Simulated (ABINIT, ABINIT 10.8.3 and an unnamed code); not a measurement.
**Do two plane-wave codes agree on Al2O3 (R-3)?**

Wanted: a cross-check of GW on Al2O3 (R-3) between programs and kinds of potentials.

Method: LDA and many-body steps on it, plane waves, in ABINIT 10.8.3 and the unnamed code.

**1. Starting point**

The structure is trigonal, space group R-3 (No. 148). Conventional cell: a = 4.798 Å, b = 4.798 Å, c = 13.388 Å, α = 90.00°, β = 90.00°, γ = 120.00°. Al has 6 O at 1.91 Å nearest. Nearest to Al lie 6 O at 1.92 Å. Al has 6 O at 1.83 to 2.00 Å nearest. O has 4 Al at 1.83 to 2.00 Å nearest. Farther neighbours and most contacts between anions are not listed.

The cell and positions are those that the Materials Project relaxed with its own functionals (PBE, PBE+U or r2SCAN), kept fixed. This is not the form that Al2O3 usually takes at ambient conditions.

**2. Empty states on the mesh, 2×2×2 mesh, 184 bands**

This step: ABINIT 10.8.3; DFT, LDA, plane waves, norm-conserving pseudopotentials.

The sums over transitions need many empty states on a uniform mesh; this step solves for them.

run.abi reads:

```
acell 3*1.0 Angstrom
rprim 
  2.398800013908 1.384947833785 4.462708699993
  -2.398800013908 1.384947833785 4.462708699993
  0.000000000000 -2.769895667501 4.462708700014
ntypat 2
znucl 13 8
natom 10
typat 1 1 1 1 2 2 2 2 2 2
xred 
  0.000000000000 0.000000000000 0.000000000000
  0.500000000000 0.500000000000 0.500000000000
  0.693198150000 0.693198150000 0.693198150000
  0.306801850000 0.306801850000 0.306801850000
  0.396037710000 0.107972520000 0.720361470000
  0.892027480000 0.279638530000 0.603962290000
  0.279638530000 0.603962290000 0.892027480000
  0.720361470000 0.396037710000 0.107972520000
  0.107972520000 0.720361470000 0.396037710000
  0.603962290000 0.892027480000 0.279638530000
pp_dirpath "pseudos"
pseudos "Al.upf, O.upf"
ecut 36
ngkpt 2 2 2
nshiftk 1
shiftk 0 0 0
kptopt 1
chksymbreak 0
iscf -2
irdden 1
istwfk *1
nband 184
nbdbuf 16
tolwfr 1e-09
nstep 60
prtvol 0
indata_prefix "in"
outdata_prefix "out"
tmpdata_prefix "tmp"
```

Launch:

```
$ OMP_NUM_THREADS=1 mpirun -n 4 abinit run.abi > log
```

Numbers of over 12 decimals in the logs are rounded to 6 here.

The log of the run:

```text
.Version 10.8.3 of ABINIT. v10.8.2 released Aug 2026.

 Symmetries : space group R-3 (#148); Bravais hR (rhombohedral)
[... echo of the input left out ...]
== DATASET  1 ==================================================================
-   mpi_nproc: 4, omp_nthreads: 1 (-1 if OMP is not activated)

--- !DatasetInfo
iteration_state: {dtset: 1, }
dimensions: {natom: 10, nkpt: 4, mband: 184, nsppol: 1, nspinor: 1, nspden: 1, mpw: 6226, }
cutoff_energies: {ecut:  36.0, pawecutdg:  -1.0, }
[...]
2.82871    2.84113    2.87649    2.88086    2.88086    2.91569    2.91569    2.93140
   2.94415    2.94416    2.94694    2.94794    2.94795    2.96529    2.97415    3.01695
 prteigrs : prtvol=0 or 1, do not print more k-points.

== END DATASET(S) ==============================================================
================================================================================

 -outvars: echo values of variables after computation  --------
            nband         184
             nkpt           4
          spgroup         148
 [... the other variables as echoed above ...]

 Calculation completed.
```

Run time: 53 s. Hardware: 4 MPI ranks of Arm Neoverse V1, shared host; peak memory 0.46 GiB.

Numbers from this step:

```
gap                                                           : 6.045 eV
k of the valence top                                          : 0, 0, 0
k of the conduction bottom                                    : 0, 0, 0
least direct gap                                              : 6.045 eV
k points computed                                             : 4
lowest point of the top converged band, above the valence top : 70.5782 eV
```

On this mesh the gap is 6.045 eV.

The density comes from a self-consistent run that is not shown.

**3. Screening, 2×2×2 mesh, 82 bands, screening to 114.3 eV**

The RPA dielectric matrix is built and inverted for each q.

This step: RPA screening on LDA, plane waves, norm-conserving pseudopotentials.

Changes to run.abi since step 2:

```diff
@@ -28,10 +28,11 @@
 chksymbreak 0
-iscf -2
-irdden 1
 istwfk *1
-nband 184
-nbdbuf 16
-tolwfr 1e-09
-nstep 60
-prtvol 0
+occopt 1
+irdwfk 1
+optdriver 3
+nband 82
+ecuteps 4.2
+inclvkb 2
+awtr 1
+symchi 1
 indata_prefix "in"
```

The log of the run:

```text
.Version 10.8.3 of ABINIT. v10.8.2 released Aug 2026.

 Symmetries : space group R-3 (#148); Bravais hR (rhombohedral)
[... echo of the input left out ...]
== DATASET  1 ==================================================================
-   mpi_nproc: 4, omp_nthreads: 1 (-1 if OMP is not activated)

--- !DatasetInfo
iteration_state: {dtset: 1, }
dimensions: {natom: 10, nkpt: 4, mband: 82, nsppol: 1, nspinor: 1, nspden: 1, mpw: 6226, }
cutoff_energies: {ecut:  36.0, pawecutdg:  -1.0, }
electrons: {nelect:   4.80000000E+01, charge:   0.00000000E+00, occopt:   1.00000000E+00, tsmear:   1.00000000E-02, }

 SCREENING: Calculation of the susceptibility and dielectric matrices

 Based on a program developped by R.W. Godby, V. Olevano, G. Onida, and L. Reining.
 Incorporated in ABINIT by V. Olevano, G.-M. Rignanese, and M. Torrent.
.Using double precision arithmetic ; gwpc =  8

[... cell and pseudopotentials left out ...]
--------------------------------------------------------------------------------

 ==== K-mesh for the wavefunctions ====
 Number of points in the irreducible wedge :     4
[... list of points left out ...]
 Together with  6 symmetry operations and time-reversal symmetry
 yields     8 points in the full Brillouin Zone.

 ==== Q-mesh for the screening function ====
 Number of points in the irreducible wedge :     4
[... list of points left out ...]
 Together with  6 symmetry operations and time-reversal symmetry
 yields     8 points in the full Brillouin Zone.

 setmesh: FFT mesh size selected  =    36x   36x   36
          total number of points  =        46656

 vcoul_init : cutoff-mode = AUXILIARY_FUNCTION
 q-points for optical limit:   1
     1)      0.000010    0.000020    0.000030

- screening: taking advantage of time-reversal symmetry
- Maximum band index for partially occupied states nbvw = 24
- Remaining bands to be divided among processors   nbcw = 58
- Number of bands treated by each node ~14

 Number of electrons calculated from density =   48.0000; Expected =   48.0000
 average of density, n =  0.079959
 r_s =    1.4400
 omega_plasma =   27.2765 [eV]

 calculating chi0 at frequencies [eV] :
  1    0.000000E+00    0.000000E+00
  2    0.000000E+00    2.727654E+01

--------------------------------------------------------------------------------
  q-point number  1        q = ( 0.000000, 0.000000, 0.000000) [r.l.u.]
--------------------------------------------------------------------------------
[... chi0 elements left out ...]
 For q-point:  0.000010 0.000020 0.000030
  dielectric constant =   3.0258
  dielectric constant without local fields =   3.2520

  Average fulfillment of the sum rule on Im[epsilon] for q-point    1 :     39.13  [%]
[... wings left out ...]
  q-point number  2        q = ( 0.500000, 0.000000, 0.000000) [r.l.u.]
--------------------------------------------------------------------------------
[... chi0 elements left out ...]
  Average fulfillment of the sum rule on Im[epsilon] for q-point    2 :     47.37  [%]

 [... 2 further q-points ...]
```

Run time: 19 s. Hardware: 4 MPI ranks; peak memory 1.1 GiB.

Numbers from this step:

| Item | Value |
| --- | --- |
| ε∞ with local fields, on this mesh, along the program's q direction | 3.026 |
| the same without local fields | 3.252 |
| plasma frequency | 27.28 eV |
| plane waves in the screening matrix | 253 |

Local fields lower ε∞ by 7 %. On a Γ-centred mesh this coarse the value itself is usually too large, while a short band sum pulls it down.

**4. ABINIT, norm-conserving, Godby-Needs plasmon pole**

The self-energy is evaluated for the states that the input lists, and the levels follow from it, in one-shot runs by the linearised quasiparticle equation.

This step: G0W0 on LDA, plane waves, norm-conserving pseudopotentials.

Changes to run.abi since step 3:

```diff
@@ -31,8 +31,15 @@
 irdwfk 1
-optdriver 3
+optdriver 4
 nband 82
+gwcalctyp 0
+ecutsigx 36
+symsigma 1
+nkptgw 1
+kptgw 
+  0.0000000000 0.0000000000 0.0000000000
+bdgw 
+  23 26
 ecuteps 4.2
-inclvkb 2
-awtr 1
-symchi 1
+irdscr 1
+ppmodel 1
 indata_prefix "in"
```

The log of the run:

```text
.Version 10.8.3 of ABINIT. v10.8.2 released Aug 2026.

 Symmetries : space group R-3 (#148); Bravais hR (rhombohedral)
[... echo of the input left out ...]
== DATASET  1 ==================================================================
-   mpi_nproc: 4, omp_nthreads: 1 (-1 if OMP is not activated)

--- !DatasetInfo
iteration_state: {dtset: 1, }
dimensions: {natom: 10, nkpt: 4, mband: 82, nsppol: 1, nspinor: 1, nspden: 1, mpw: 6226, }
cutoff_energies: {ecut:  36.0, pawecutdg:  -1.0, }
electrons: {nelect:   4.80000000E+01, charge:   0.00000000E+00, occopt:   1.00000000E+00, tsmear:   1.00000000E-02, }

 SIGMA: Calculation of the GW corrections

 Based on a program developped by R.W. Godby, V. Olevano, G. Onida, and L. Reining.
 Incorporated in ABINIT by V. Olevano, G.-M. Rignanese, and M. Torrent.
.Using double precision arithmetic ; gwpc =  8

[... cell and pseudopotentials left out ...]
--------------------------------------------------------------------------------

 ==== K-mesh for the wavefunctions ====
 Number of points in the irreducible wedge :     4
[... list of points left out ...]
 Together with  6 symmetry operations and time-reversal symmetry
 yields     8 points in the full Brillouin Zone.

 ==== Q-mesh for screening function ====
 Number of points in the irreducible wedge :     4
[... list of points left out ...]
 Together with  6 symmetry operations and time-reversal symmetry
 yields     8 points in the full Brillouin Zone.

 vcoul_init : cutoff-mode = AUXILIARY_FUNCTION
 q-points for optical limit:   1
     1)      0.000010    0.000020    0.000030
 setmesh: FFT mesh size selected  =    54x   54x   54
          total number of points  =       157464

 Number of electrons calculated from density =   48.0000; Expected =   48.0000
 average of density, n =  0.079959
 r_s =    1.4400
 omega_plasma =   27.2765 [eV]

 === KS Band Gaps ===
  >>>> For spin  1
   Minimum direct gap =   6.0449 [eV], located at k-point      :   0.0000  0.0000  0.0000
   Fundamental gap    =   6.0449 [eV], Top of valence bands at :   0.0000  0.0000  0.0000
                                       Bottom of conduction at :   0.0000  0.0000  0.0000
 SIGMA fundamental parameters:
 PLASMON POLE MODEL  1
 number of plane-waves for SigmaX                 6209
 number of plane-waves for SigmaC and W            253
 number of plane-waves for wavefunctions          6209
 number of bands                                    82
 number of independent spin polarizations            1
 number of spinorial components                      1
 number of k-points in IBZ                           4
 number of q-points in IBZ                           4
 number of symmetry operations                       6
 number of k-points in BZ                            8
 number of q-points in BZ                            8
 number of frequencies for dSigma/dE                 9
 frequency step for dSigma/dE [eV]                0.25
 number of omega for Sigma on real axis              0
 max omega for Sigma on real axis  [eV]           0.00
 zcut for avoiding poles [eV]                     0.10

 EPSILON^-1 parameters (SCR file):
 dimension of the eps^-1 matrix on file            253
 dimension of the eps^-1 matrix used               253
 number of plane-waves for wavefunctions          6209
 number of bands                                    82
 number of q-points in IBZ                           4
 number of frequencies                               2
 number of real frequencies                          1
 number of imag frequencies                          1

 matrix elements of self-energy operator (all in [eV])

 Perturbative Calculation

--- !SelfEnergy_ee
iteration_state: {dtset: 1, }
kpoint     : [   0.000,    0.000,    0.000, ]
spin       : 1
KS_gap     :    6.045
QP_gap     :    8.493
Delta_QP_KS:    2.448
data: !SigmaeeData |
     Band     E0 <VxcDFT>   SigX SigC(E0)      Z dSigC/dE  Sig(E)    E-E0       E
       23   4.754 -20.034 -25.114   4.451   0.821  -0.218 -20.550  -0.517   4.238
       24   4.754 -20.034 -25.114   4.451   0.821  -0.218 -20.550  -0.517   4.238
       25  10.799 -13.603  -8.392  -2.965   0.860  -0.163 -11.672   1.932  12.731
       26  13.646 -11.983  -6.257  -3.241   0.864  -0.157  -9.835   2.148  15.794

== END DATASET(S) ==============================================================
================================================================================

 -outvars: echo values of variables after computation  --------
           etotal      0.0000000000E+00
            nband          82
             nkpt           4
          spgroup         148
 [... the other variables as echoed above ...]

 Calculation completed.
```

The job ended after 3.6 s (4 MPI ranks; peak memory 0.66 GiB; 14 s of CPU time).

This step gave:

```
G0W0 gap on the points computed              : 8.493 eV
starting gap on the mesh                     : 6.045 eV
k of the valence top                         : 0, 0, 0
k of the conduction bottom                   : 0, 0, 0
Z at the valence top                         : 0.821
Z at the conduction bottom                   : 0.86
least direct G0W0 gap on the computed points : 8.493 eV
```

The gap on the mesh goes from 6.04 eV to 8.49 eV, a correction of +2.45 eV.

**5. Screening, 2×2×2 mesh, 82 bands, screening to 114.3 eV**

This step: RPA screening on LDA, plane waves, norm-conserving pseudopotentials.

Changes to run.abi since step 4:

```diff
@@ -31,15 +31,14 @@
 irdwfk 1
-optdriver 4
+optdriver 3
 nband 82
-gwcalctyp 0
-ecutsigx 36
-symsigma 1
-nkptgw 1
-kptgw 
-  0.0000000000 0.0000000000 0.0000000000
-bdgw 
-  23 26
 ecuteps 4.2
-irdscr 1
-ppmodel 1
+inclvkb 2
+awtr 1
+symchi 1
+gwcalctyp 2
+nfreqre 16
+freqremax 40 eV
+nfreqim 8
+spmeth 1
+nomegasf 120
 indata_prefix "in"
```

The log of the run:

```text
.Version 10.8.3 of ABINIT. v10.8.2 released Aug 2026.

 Symmetries : space group R-3 (#148); Bravais hR (rhombohedral)
[... echo of the input left out ...]
== DATASET  1 ==================================================================
-   mpi_nproc: 4, omp_nthreads: 1 (-1 if OMP is not activated)

--- !DatasetInfo
iteration_state: {dtset: 1, }
dimensions: {natom: 10, nkpt: 4, mband: 82, nsppol: 1, nspinor: 1, nspden: 1, mpw: 6226, }
cutoff_energies: {ecut:  36.0, pawecutdg:  -1.0, }
electrons: {nelect:   4.80000000E+01, charge:   0.00000000E+00, occopt:   1.00000000E+00, tsmear:   1.00000000E-02, }

 SCREENING: Calculation of the susceptibility and dielectric matrices

 Based on a program developped by R.W. Godby, V. Olevano, G. Onida, and L. Reining.
 Incorporated in ABINIT by V. Olevano, G.-M. Rignanese, and M. Torrent.
.Using double precision arithmetic ; gwpc =  8

[... cell and pseudopotentials left out ...]
--------------------------------------------------------------------------------

 ==== K-mesh for the wavefunctions ====
 Number of points in the irreducible wedge :     4
[... list of points left out ...]
 Together with  6 symmetry operations and time-reversal symmetry
 yields     8 points in the full Brillouin Zone.

 ==== Q-mesh for the screening function ====
 Number of points in the irreducible wedge :     4
[... list of points left out ...]
 Together with  6 symmetry operations and time-reversal symmetry
 yields     8 points in the full Brillouin Zone.

 setmesh: FFT mesh size selected  =    36x   36x   36
          total number of points  =        46656

 vcoul_init : cutoff-mode = AUXILIARY_FUNCTION
 q-points for optical limit:   1
     1)      0.000010    0.000020    0.000030

- screening: taking advantage of time-reversal symmetry
- Maximum band index for partially occupied states nbvw = 24
- Remaining bands to be divided among processors   nbcw = 58
- Number of bands treated by each node ~14

 Number of electrons calculated from density =   48.0000; Expected =   48.0000
 average of density, n =  0.079959
 r_s =    1.4400
 omega_plasma =   27.2765 [eV]

 calculating chi0 at frequencies [eV] :
  1    0.000000E+00    0.000000E+00
  2    2.666667E+00    0.000000E+00
  3    5.333333E+00    0.000000E+00
[...]
23    0.000000E+00    6.946860E+01
 24    0.000000E+00    9.781255E+01

--------------------------------------------------------------------------------
  q-point number  1        q = ( 0.000000, 0.000000, 0.000000) [r.l.u.]
--------------------------------------------------------------------------------
[... chi0 elements left out ...]
  [... further frequencies ...]

 No. of calculated frequencies >  15, stop printing
 For q-point:  0.000010 0.000020 0.000030
  dielectric constant =   3.0410
  dielectric constant without local fields =   3.2678

  Average fulfillment of the sum rule on Im[epsilon] for q-point    1 :     39.13  [%]
[... wings left out ...]
  q-point number  2        q = ( 0.500000, 0.000000, 0.000000) [r.l.u.]
--------------------------------------------------------------------------------
[... chi0 elements left out ...]
  [... further frequencies ...]

 No. of calculated frequencies >  15, stop printing
  Average fulfillment of the sum rule on Im[epsilon] for q-point    2 :     47.37  [%]

 [... 2 further q-points ...]
```

Elapsed: 22 s, on 4 MPI ranks; peak memory 1.4 GiB; 87 s of CPU time.

This step gave:

```
ε∞ with local fields, on this mesh, along the program's q direction : 3.041
the same without local fields                                       : 3.268
plasma frequency                                                    : 27.28 eV
plane waves in the screening matrix                                 : 253
```

(Part 1 of 2 ends here.)

[Paths, hosts, dates, memory and timing lines, banners, echoed tables and standing remarks are left out of the program output.]

[Logs are printed without paths, hosts, clocks, repeated set-up lines and the standing remarks that a program may print on its own settings, such as how far it seeks lower states.]

[Runs of the session that timed out or met a known fault of the program may be left out.]

[Hosts, paths, dates, database ids (printed as entryN), source tags and the programs' standing remarks are cut or masked in the printed files.]

[G0W0 gaps are taken among the corrected bands and points alone; a level outside them can change the order at an edge.]

[Where the unnamed code stands beside ABINIT at settings called matched, ABINIT's density can come from a denser mesh and the files from another edition; pairs whose starting gaps differed by over 0.03 eV were left out, so agreement reads better than it is.]
